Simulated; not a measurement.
# Na_Zn in ZnO (P6_3mc), charge +1, part 2 of 2

How does the lattice of ZnO (P6_3mc) respond to Na_Zn at charge +1, and which states lie at the filling edge? The model is a cell of 72 host atoms with 1 Zn taken out and 1 Na put in.

Plane-wave PAW DFT, r2SCAN; relaxation and single points of a defect supercell at fixed charge in a uniform background.

So far: The starting structure; Geometry, r2SCAN.

### 3. Levels and charges at this geometry

Level of this step: plane-wave PAW DFT, r2SCAN; single point of a charged defect supercell on the structure relaxed with r2SCAN; PAW set soft_1.

The relaxed structure is kept and the sampling changed to a 2×2×2 shifted mesh. This run also reports how far each state near the gap is spread, and the spin density at the nuclei.

The sampling is now a 2×2×2 shifted mesh.

qp1_M2.point/input.yaml

```yaml
crystal:
  checkpoint: "../qp1_M2.relax.run"
  host: checkpoint
total_charge: 1
basis:
  ecutwfc: 500
  xc_grid: 2
hamiltonian:
  xc: r2scan
  pseudopotentials: { kind: paw, paw: { folder: soft_1 } }
kpoints:
  mp_grid: { grid: [2, 2, 2], shift: [0.5, 0.5, 0.5] }
magnetization:
  spin_polarized: true
  initial_magnetization: 2
  spin_locking: { lock_magnetization: hard }
scf:
  occupations: { method: fermi_dirac, width: 0.01 }
  max_iter: 100
output:
  forces: true
  eigenvalues: true
  charged_corrections:
    epsilon: [5.3, 5.3, 5.34]
    static_epsilon: [10.07, 10.07, 10.93]
    defect_position: [0.444444, 0.555556, 0.500209]
  eigenstates: { localisation: true }
  populations: true
  efg: {}
checkpoint:
  read: "../qp1_M2.relax.run"
  write: "../qp1_M2.point.run"
  compress: false
  write_wavefunctions: false
  write_every: 100000
```

Command:

```console
$ dft run input.yaml --threads 8 --pin off --max-ram 15073MiB --backend cpu --events-out ev --progress --plain --runs-dir out
```

Numbers of over 12 decimals in the logs are rounded to 6 here.

The program printed:

```text
[...]
crystal.checkpoint: the structure is that of <dir>, a `relax` run, at its step 6: its result, under r2scan at a charge of 1 e; 72 atoms read, 0 with a starting moment; crystal.structure_sha256 for this input is
[...]
Crystal: 72 atoms, lattice volume = 850.248 Å³
Basis set: ecut = 500 eV, 21561 PW (Γ), exchange–correlation on 144×144×160 points (8 copies of the dense FFT grid, shifted against one another)
Bands: 395, of which v1, the nominal top of the filled ones, is band 322 counted from 1 (321 counted from 0)
Symmetry: 1 space group operations
[...]
k-points: 4 of 8 (time reversal used)
[...]
Stability of the state it starts from, as read at its close in the collinear treatment: not read, because the mixer in use, unlike msr1, does not test its closes by its own steps (another_mixer); its run was given moments
Starting moments: Σ|m| = 2 μB on 72 of 72 sites; this step starts from the density that it was given
[...]
SCF iter   1: F=—  HF=-138385.389421 eV  |F-HF|=—  |Δ(HF+E_count)|=         —  Δρ=1.98e-3 (↑5.93e-4 ↓1.98e-3)  dr2=2.59e-2  dr2_τ=3.69e-4  dr2_m=9.62e-3  M=2.000 μB ∫|m|=2.416 μB  β_m=1.20  ethr=3.90e-6  ⟨swp⟩=4.5  Hψ=20999  notcnv=0
[...]
spin=Collinear: Kerker preconditioning applied to the charge; magnetization (m = ρ↑ − ρ↓) channel mixes plain (no charge-response kernel on spin).
SCF iter   2: F=—  HF=-138385.392360 eV  |F-HF|=—  |Δ(HF+E_count)|=   2.94e-3  Δρ=7.63e-4 (↑6.56e-4 ↓7.63e-4)  dr2=1.53e-2  dr2_τ=5.31e-5  dr2_m=1.19e-4  M=2.000 μB ∫|m|=2.419 μB  β_m=1.20  ethr=3.90e-6  ⟨swp⟩=2.0  Hψ=6288  notcnv=0  κ⁻¹=1.0e0(r=1)
[...]
SCF iter  17: F=-138385.396789 eV  HF=-138385.396789 eV  |F-HF|=1.82e-8  |Δ(HF+E_count)|=   8.56e-9  Δρ=6.16e-7 (↑6.16e-7 ↓5.79e-7)  dr2=2.24e-8  dr2_τ=9.15e-11  dr2_m=2.99e-10  M=2.000 μB ∫|m|=2.421 μB  ethr=1.07e-11  ⟨swp⟩=3.0  Hψ=7298  notcnv=0
SCF 1 converged in 17 iterations: F = -138385.396789 eV  dr2 = 2.24e-8
[...]
this state was not tested for a lower state beside it, because the mixer in use, unlike msr1, does not test its closes by its own steps (another_mixer; see scf.mixing.algorithm and scf.lower_state_search)
SCF converged after 17 iterations
Magnetization: 2.0000 μB (323.0000 up, 321.0000 down)
Absolute magnetization: 2.4320 μB (∫|ρ↑−ρ↓|, with the PAW one-centre terms)
[...]
Per-site moments (μB) at R_I (Å): [(0.010748, 0.810180), (0.011211, 0.809574), (0.039115, 0.811239), [... 69 left out ...]
Free energy (F): -138385.396789 eV
[...]
Internal energy: -138385.390810 eV  (E = F + TS)
E sigma→0 (E₀):  -138385.393800 eV
Entropy (-TS):   -0.005979 eV (-0.083 meV/atom)
Fermi energy:    6.609995 (↑ 7.773746, ↓ 6.558866) eV
[...]
--- Forces (eV/Å), atoms counted from 1 ---
  atom   1  Zn     0.02053210    -0.01506380    -0.00515645
  atom   2  Zn    -0.00202903     0.00739417    -0.00657628
  [... 6 atoms left out ...]
  atom   9  Zn     0.00632613    -0.00017488    -0.02134081
  [... 1 atom left out ...]
  atom  11  O      0.01691393    -0.01371402     0.00136109
  [... 1 atom left out ...]
  atom  13  Zn    -0.00169312    -0.00060525     0.00224216
  [... 19 atoms left out ...]
  atom  33  Zn     0.01209322    -0.01804696     0.00743172
  [... 1 atom left out ...]
  atom  35  O      0.01084256    -0.00218235     0.00327632
  [... 2 atoms left out ...]
  atom  38  Na     0.01284278     0.00067777     0.00372435
  [... 1 atom left out ...]
  atom  40  O     -0.00333893     0.02905593     0.01669270
  atom  41  Zn    -0.00585483    -0.01241279    -0.00736729
  [... 1 atom left out ...]
  atom  43  O      0.03166116     0.01901148     0.01905560
  [... 1 atom left out ...]
  atom  45  Zn    -0.02624222    -0.02168021    -0.01873852
  [... 27 atoms left out ...]
  max |Σ_I F_I| component: 1.25e-2 eV/Å
--- PAW observables at the nuclei: V_zz in 10²¹ V/m², potentials from the cell's mean, atoms counted from 1 ---
  [... 16 lines on atoms farther from the defect left out ...]
  atom   9  Zn V_zz =    -1.771692   η = 0.3905   by run symmetry: allowed
            electrostatic potential = -3945.570906 V   contact ρ = 169866.087703 e/Å³   contact ρ_s (e/Å³): all electrons -0.354725, valence -0.326749
  [... 2 lines on atoms farther from the defect left out ...]
  atom  11  O  V_zz =    -5.484388   η = 0.0421   by run symmetry: allowed
[...]
atom  13  Zn V_zz =    -2.393740   η = 0.2395   by run symmetry: allowed
[...]
atom  33  Zn V_zz =    -1.653466   η = 0.3233   by run symmetry: allowed
[...]
atom  35  O  V_zz =    -5.202745   η = 0.0232   by run symmetry: allowed
[...]
atom  38  Na V_zz =    +0.092169   η = 0.3793   by run symmetry: allowed
[...]
atom  40  O  V_zz =    -6.227257   η = 0.0183   by run symmetry: allowed
[...]
atom  41  Zn V_zz =    -1.697473   η = 0.3998   by run symmetry: allowed
[...]
atom  43  O  V_zz =    -5.407231   η = 0.0382   by run symmetry: allowed
[...]
atom  45  Zn V_zz =    -2.292116   η = 0.2183   by run symmetry: allowed
[...]
F Makov-Payne    = n/a  (the rows are of the electrons' constant alone; dft place-levels tells what screens the charge)
[...]
--- Band table (eV; the first three rows and the last of 8) ---
[...]
[... further k-points left out ...]
--- Löwdin populations: 72 sites ---
  site symbol       q [e]    m [muB]
     0     Zn     10.5074     0.0051
     1     Zn     10.5057     0.0055
  [... 6 atoms left out ...]
     8     Zn     10.4958     0.0104
  [... 1 atom left out ...]
    10      O      7.2645     0.1091
  [... 1 atom left out ...]
    12     Zn     10.4986     0.0092
  [... 19 atoms left out ...]
    32     Zn     10.4949     0.0109
  [... 1 atom left out ...]
    34      O      7.2604     0.1175
  [... 2 atoms left out ...]
    37     Na      8.3044    -0.0046
  [... 1 atom left out ...]
    39      O      7.2775     0.0757
    40     Zn     10.4956     0.0105
  [... 1 atom left out ...]
    42      O      7.2638     0.1100
  [... 1 atom left out ...]
    44     Zn     10.4990     0.0091
  [... 27 atoms left out ...]
  spilling = 0.008910 (of n_electrons = 644.000000)
```

It took 6.2 min on 8 threads of Arm Neoverse V1, shared host; peak memory 10 GiB; 49 min of CPU time.

Reading the cycles: dr2 is the Hartree energy of the density residual (eV), the measure of convergence; HF is the Harris–Foulkes estimate of the energy, which meets the free energy F at convergence.

Under r2SCAN at a 2×2×2 shifted mesh the largest force component on this structure is 0.04 eV/Å.

From eigenstates.tsv, first k-point; energies on the run's zero. The participation number counts the atoms that a state is spread over, of 72; bands count from 0.

```
spin  band  energy (eV)  occupation  participation  largest share on  share
down   315        6.300        1.00           36.1               O11   0.07
down   316        6.363        1.00           47.1               O28   0.04
down   317        6.384        1.00           49.3               O40   0.05
down   318        6.409        1.00           51.9               O40   0.04
down   319        6.418        1.00           49.2               O11   0.06
down   320        6.497        1.00           40.0               O11   0.06
down   321        6.569        0.26           53.2               O40   0.05
down   322        6.660        0.00           37.2               O35   0.09
down   323        9.518        0.00           70.4               O24   0.02
down   324       10.358        0.00           59.1              Zn29   0.02
down   325       10.447        0.00           59.0              Zn34   0.03
  up   317        6.303        1.00           50.6               O40   0.05
  up   318        6.315        1.00           51.0               O35   0.05
  up   319        6.328        1.00           41.9               O40   0.05
  up   320        6.371        1.00           46.7               O11   0.05
  up   321        6.480        1.00           59.8               O40   0.03
  up   322        6.539        1.00           61.1               O35   0.03
  up   323        9.480        0.00           70.5               O24   0.02
  up   324       10.320        0.00           59.0              Zn29   0.02
  up   325       10.408        0.00           58.9              Zn34   0.03
  up   326       10.649        0.00           68.5               Zn1   0.02
  up   327       11.248        0.00           56.8               O32   0.03
```

Löwdin populations of the atoms near the centre, and their excess over far atoms of the same element, which can also hold differences between inequivalent host sites (the log counts sites from 0):

```
atom  distance from the centre (Å)  electrons  excess
Na38                          0.01      8.304       -
 O43                          2.17      7.264  -0.029
 O35                          2.18      7.260  -0.032
 O11                          2.18      7.265  -0.028
 O40                          2.20      7.278  -0.015
Zn41                          3.22     10.496  -0.010
 Zn9                          3.23     10.496  -0.010
Zn33                          3.23     10.495  -0.011
```

The largest moments in the atoms' spheres: O35 0.10, O43 0.09, O11 0.09, O59 0.07, O27 0.07, O40 0.06 μB.

Contact couplings A = (2/3) μ0 ge μB gN μN ρs / (2S h), for each element's most abundant magnetic isotope:

```
atom  isotope  distance from the centre (Å)  contact spin density (e/Å³)  A (MHz)
Zn62     67Zn                          3.24                       -0.426     -8.8
Zn30     67Zn                          3.25                       -0.426     -8.8
Zn46     67Zn                          3.23                       -0.418     -8.7
Zn14     67Zn                          3.23                       -0.416     -8.6
Zn70     67Zn                          3.23                       -0.387     -8.0
 Zn6     67Zn                          3.24                       -0.385     -8.0
Zn33     67Zn                          3.23                       -0.370     -7.7
Zn41     67Zn                          3.22                       -0.356     -7.4
 Zn9     67Zn                          3.23                       -0.355     -7.4
Zn54     67Zn                          5.60                       -0.333     -6.9
```

From the caveats of place-levels on the r2SCAN run of this state at a 2×2×2 shifted mesh, each cut to its opening words:

- charge +1 (2 μB): it parts from the run at its places by a charge that spreads by about 3.6 Å along one vector (1.8 Å or more is wide), by its potential at epsilon [5.3, 5.3, [...]
- charge +1 (2 μB): its displacements don't fall off away from the defect: farther atoms stand 0.011 Å off the host's places
- charge +1 (2 μB): its moments are held at its close (magnetization.spin_locking), by a field of 0.048 eV a Bohr magneton, and its energy and levels are of the state that this [...]
- charge +1 (2 μB): flagged: stability check not made

### 4. Outcome

```yaml
charge: +1
total_moment: 2.00 μB, locked in the input
energy_over_the_lowest_state_of_this_charge_uncorrected: 0.05 eV
energy_gained_in_the_first_finished_relaxation_of_this_state_as_set_up: 2.05 eV, from the randomly displaced start
largest_displacement_from_the_ideal_sites: 0.21 Å
neighbours_of_na38: O 2.18, O 2.18, O 2.18, O 2.20, Zn 3.22, Zn 3.22, Zn 3.22, Zn 3.22, O 3.23, Zn 3.23, Zn 3.23, Zn 3.23, Zn 3.23, Zn 3.24 Å
move_of_na38_off_its_site: 0.01 Å
states_at_the_filling_edge: filled in part
largest_moment_in_an_atom_s_sphere: 0.10 μB on O35; 2 others come within a tenth of that
```

At charge +1 the cell relaxes by 2.05 eV from its start (a figure that depends in part on that start) in its first finished relaxation; after the last one (r2SCAN) atoms stand up to 0.21 Å from the ideal sites. place-levels (r2SCAN) holds charge +1 at 0 μB (lowest) and 2 μB (0.06 eV over the lowest), and puts (+1/0) at 0.00 eV (with band filling) above the valence top, with a gap of 1.23 eV. Another run of this charge, with another spin or start, lies 0.05 eV lower under r2SCAN at a 2×2×2 shifted mesh, a margin that sampling or further relaxation can turn. The energy fell by 2.054 eV from the randomly displaced start; against the sites as typed, O40 ends farthest off, by 0.21 Å, once the mean shift is taken out. Under r2SCAN at a 2×2×2 shifted mesh, some levels at the filling edge are filled in part, under a smearing of 0.01 eV. Under r2SCAN the spin or a carrier reads as spread out; as far as it is, those hyperfine couplings shrink as the cell grows and aren't those of a centre alone. Limits: r2SCAN makes the gap too small and tends to spread out bound carriers.

[Logs are printed without paths, hosts, clocks, repeated set-up lines and the standing remarks that a program may print on its own settings, such as how far it seeks lower states.]

[Hosts, paths, dates, database ids (printed as entryN), source tags and the programs' standing remarks are cut or masked in the printed files.]

[A defect's name tells the site on which it was built; relaxed atoms can leave that site.]

[For some hosts the program warned that the k-mesh of the response run may be too coarse for force constants and the static dielectric constant; such warnings are not shown here.]
